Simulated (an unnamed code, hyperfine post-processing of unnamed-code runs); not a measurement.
# KCrF3: paramagnetic NMR shifts, part 2 of 2

Wanted: contact shifts and dipolar anisotropies of 19F and 39K in paramagnetic KCrF3 at 330 K.

DFT, r2SCAN, plane-wave PAW, default files, collinear spin, scalar-relativistic.

So far. Step 2 (The ferromagnetic state): Spin density in the bc plane of the conventional cell at fractional x = 0.000, with atoms of Cr and K and F within 0.2 Å of it.

In doubt: where a d or f shell is part filled, a hybrid can land on a higher state (unnamed code), so the values of those runs are not to be relied on.

**3. One ion reversed at a time**

Above the ordering point the moments are not free: their couplings set the Weiss constant, which scales every shift. Reversing one ion measures these couplings, and shows at once how much of each shift that ion sends.

File input.yaml:

```yaml
crystal:
  lattice:
    - [3.9882640563, -4.287735, 0.0]
    - [3.9882640563, 4.287735, 0.0]
    - [-3.9818678579, 0.0, 4.2534572266]
  atoms:
    - { symbol: Cr, position: [0.5, 0.5, 0.5], spin: -3.1 }
    - { symbol: Cr, position: [0.0, 0.0, 0.5], spin: 3.1 }
    - { symbol: K, position: [0.7462301206, 0.2537698794, 0.0] }
    - { symbol: K, position: [0.2537698794, 0.7462301206, 0.0] }
    - { symbol: F, position: [0.7177437377, 0.7177437377, 0.4348758365] }
    - { symbol: F, position: [0.2822562623, 0.2822562623, 0.5651241635] }
    - { symbol: F, position: [0.2707229089, 0.7292770911, 0.5] }
    - { symbol: F, position: [0.7292770911, 0.2707229089, 0.5] }
    - { symbol: F, position: [0.1987786853, 0.1987786853, 0.9577237726] }
    - { symbol: F, position: [0.8012213147, 0.8012213147, 0.0422762274] }
magnetization:
  spin_polarized: true
kpoints:
  mp_grid: { grid: [4, 4, 5] }
scf:
  lower_state_search: "off"
  occupations: { method: fermi_dirac, width: 0.02 }
hamiltonian:
  xc: r2scan
output:
  efg:
    contact_densities: true
    quadrupole_moments_barn: { Cr: -0.15, K: 0.0603 }
  forces: false
```

The run is started by

```console
$ dft run input.yaml --threads 4 --pin off --max-ram 8192MiB --backend cpu --events-out ev --progress --plain --runs-dir out
```

The log of the run:

```text
[a pick of lines, long numbers rounded; other set-up, energy and force rows are left out]
[...]
atom   1  Cr V_zz =    -5.722169   η = 0.2114   by run symmetry: allowed   C_q = +20.7542 MHz
[...]
atom   2  Cr V_zz =    -5.409572   η = 0.1713   by run symmetry: allowed   C_q = +19.6204 MHz
[...]
atom   3  K  V_zz =    -0.464090   η = 0.4653   by run symmetry: allowed   C_q = -0.6767 MHz
[...]
atom   4  K  V_zz =    -0.464090   η = 0.4653   by run symmetry: allowed   C_q = -0.6767 MHz
[...]
atom   5  F  V_zz =    +8.283146   η = 0.0177   by run symmetry: allowed
[...]
atom   6  F  V_zz =    +8.283146   η = 0.0177   by run symmetry: allowed
[...]
atom   7  F  V_zz =    +6.224667   η = 0.0888   by run symmetry: allowed
[...]
atom   8  F  V_zz =    +6.224667   η = 0.0888   by run symmetry: allowed
[...]
atom   9  F  V_zz =    +6.289382   η = 0.1126   by run symmetry: allowed
[...]
atom  10  F  V_zz =    +6.289382   η = 0.1126   by run symmetry: allowed
[...]
```

It took 20 s on 4 threads of Arm Neoverse V2, shared host; peak memory 1.2 GiB; 76 s of CPU time.

The parallel state has -14720.3003 eV at zero smearing. Each flip reverses one ion with all its periodic images. It gives an energy and, by half the change of the contact field, the share of that set of ions in each shift at 330 K (ppm; atoms of one site can get unlike shares):

```csv
atom reversed,energy (eV),change (meV),F(1),F(2),F(3),K
Cr1,-14720.2076,92.7,2520,2600,25600,334
Cr2,-14720.2076,92.7,2370,26100,2570,320
```

In mean-field theory Θ = ΔE (S + 1) / (6 S k_B), as a plain mean over the flips, not weighted by how often each ion occurs: Θ = 269 K. Couplings between an ion and its own images are missing, but in this cell they lie beyond the nearest magnetic neighbours. Θ = 0 is used for the shifts.

**4. Other levels of theory**

Spin transfer to the ligands hangs on how far the functional delocalises the open shell, so other levels show how much the fields depend on it.

Contact fields (T) with all moments parallel; times on 4 threads of Arm Neoverse V2, shared host. HSE06 ran on a 3×3×3 mesh, against 4×4×5 for the first row. r2SCANh ran on a 3×3×3 mesh, against 4×4×5 for the first row. Each level takes the cutoff that its files ask for.

```csv
level,moment (μB),time,F(1),F(2),F(3),K
r2SCAN,8.00,24 s,1.20,7.05,6.92,0.161
PBEsol +U Cr 4.5 eV,8.00,10 s,-0.461,4.10,3.98,0.109
LDA +U Cr 2.5 eV,8.00,8.8 s,-0.852,4.83,4.69,0.128
HSE06 (in doubt),8.00,45 s,0.352,5.03,4.92,-0.0100
r2SCANh (in doubt),8.00,64 s,1.05,6.24,6.12,0.0251
```

**5. From fields to shifts**

The shift is δ = B · g μB (S + 1) / (3 k_B (T − Θ)) with g = 2; at 330 K and Θ = 0 K one tesla gives 4071 ppm. The anisotropy is a sum over point dipoles on the Cr ions, scaled alike; on atoms bound to Cr, spin in their own p shell adds an anisotropy that this leaves out.

```csv
site,nucleus,δ_iso (ppm),with the calculated Θ,reduced anisotropy (ppm),asymmetry
F(1),19F,4890,26500,6810,0.04
F(2),19F,28700,155000,5990,0.03
F(3),19F,28200,152000,5910,0.06
K,39K,654,3540,-160,0.19
```

The reduced anisotropy is δ_zz − δ_iso, with zz the principal value farthest from δ_iso. The Weiss constant adds its own doubt: exchange couplings from semilocal functionals can miss even their sign, and a Θ lower by 100 K would lower every shift by 23 %.

**6. Summary of results**

```json
{
  "spin of Cr": "2.00",
  "Weiss constant, mean field (rough, not used)": "269 K",
  "19F contact shift at 330 K, Θ = 0 K": "4890, 28700, 28200 ppm",
  "39K contact shift at 330 K, Θ = 0 K": "654 ppm"
}
```

What this shows: At 330 K the Cr moments shift 19F on F(1) by 4890 ppm, 19F on F(2) by 28700 ppm, 19F on F(3) by 28200 ppm and 39K on K by 654 ppm, scaled with a pure Curie law. No measured Weiss constant is at hand, and the one from single flips is too rough to scale with, so the shifts are given for a pure Curie law; the couplings found are strong, so their size is uncertain by a factor of two or more. The calculated Θ of 269 K would multiply them by 5.41. Over the levels shown that keep the moment and carry no mark, the field at F(1) runs from -0.852 T (LDA +U Cr 2.5 eV) to 1.20 T (r2SCAN); among the sites in the table it changes sign at F(1). On F(1) the levels differ even in sign, so neither size nor sign of that shift is settled. 2 further runs of this session (trial settings, or flips that did not finish) are not shown. All this holds only well above the ordering temperature and the strongest exchange, neither of which is computed. The orbital (chemical) shift and the pseudocontact shift from g anisotropy are not included. For anions bound to the magnetic ion the point-dipole anisotropy lacks the spin in their own p orbitals, and their lines are broad and relax fast. On F(1) total and valence fields differ by over a quarter of the total (by up to 0.52 times the total); that core part hangs on the functional and on the program's treatment of the cores, and where it exceeds the total neither size nor sign of the shift is settled. The dipole sum is for a spherical crystallite; bulk susceptibility, which broadens real lines, and quadrupolar couplings are left out.

[Logs are printed without paths, hosts, clocks, repeated set-up lines and the standing remarks that a program may print on its own settings, such as how far it seeks lower states.]

[Hosts, paths, dates, database ids (printed as entryN), source tags and the programs' standing remarks are cut or masked in the printed files.]
